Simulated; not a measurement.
In doubt: masses and optical values from hybrid runs of this build are listed as unsure (in some of the runs), which bears on the screening that GW takes from such a start.

The crystal is LiBH4 (Ama2).

```yaml
crystal:
  lattice:
    - [6.39517, 0.00000, 0.00000]
    - [0.00000, 2.81584, 2.78950]
    - [0.00000, -2.81584, 2.78950]
  atoms:
    - { symbol: Li, position: [0.50000, 0.00548, 0.00548] }
    - { symbol: Li, position: [0.00000, 0.00548, 0.00548] }
    - { symbol: B, position: [0.75000, 0.51475, 0.98126] }
    - { symbol: B, position: [0.25000, 0.98126, 0.51475] }
    - { symbol: H, position: [0.59484, 0.52733, 0.16323] }
    - { symbol: H, position: [0.40516, 0.16323, 0.52733] }
    - { symbol: H, position: [0.90516, 0.52733, 0.16323] }
    - { symbol: H, position: [0.09484, 0.16323, 0.52733] }
    - { symbol: H, position: [0.75000, 0.73891, 0.77324] }
    - { symbol: H, position: [0.25000, 0.77324, 0.73891] }
    - { symbol: H, position: [0.75000, 0.25641, 0.81095] }
    - { symbol: H, position: [0.25000, 0.81095, 0.25641] }
```

The cell and positions are those that the Materials Project relaxed with its own functionals (PBE, PBE+U or r2SCAN), kept fixed. PAW set soft_2, made with PBE.

Gaps computed with an electronic-structure code without a self-energy: HSE06 6.60 eV, r2SCAN 5.79 eV and PBE0 7.33 eV.

What gap should G0W0 on HSE06 give (2×4×4 mesh, 419 empty bands, screening to 150 eV, default PAW files)?

About 8.66 eV: on its mesh the run moves the gap from 6.61 eV by +2.06 eV. Among the scalar-relativistic levels given, PBE0 is nearest (−1.33 eV). Bands and cutoff are finite, so the gap is not at the basis limit. The miss can reach some tenths of an eV and take either sign; the mesh is an error of its own. The 2×4×4 mesh is coarse for this cell (its supercell is 13 Å along the shortest edge). The RPA ε∞ on it, from the HSE06 start, is 2.19 and 2.20; such meshes misread the long-range screening, most where the gap is narrow.

Wall times in the study that this comes from, which may hold more runs than are used here (LiBH4, 12 atoms), all on 1 × NVIDIA H100 80GB HBM3 (shared by up to 3 runs) with 3 threads of AMD EPYC 7R13 (Zen 3), shared host:

| run | level | k-mesh | cutoff | empty bands | screening cutoff | frequencies | wall time |
| --- | --- | --- | --- | --- | --- | --- | --- |
| SCF and bands | HSE06 | 2×4×4 | 420 eV | – | – | – | 12 s |
| SCF and bands | r2SCAN | 4×6×6 | 500 eV | – | – | – | 2.7 s |
| G0W0 | HSE06 | 2×4×4 | 420 eV | 419 | 150 eV | contour deformation | 43 s |
| SCF and bands | PBE0 | 2×4×4 | 420 eV | – | – | – | 21 s |

[Paths, hosts, dates, memory and timing lines, banners, echoed tables and standing remarks are left out of the program output.]

[Logs are printed without paths, hosts, clocks, repeated set-up lines and the standing remarks that a program may print on its own settings, such as how far it seeks lower states.]

[Runs of the session that timed out or met a known fault of the program may be left out.]

[Cells called generated may have been cut or substituted from an entry of the Crystallography Open Database or the Materials Project.]

[Hosts, paths, dates, database ids (printed as entryN), source tags and the programs' standing remarks are cut or masked in the printed files.]
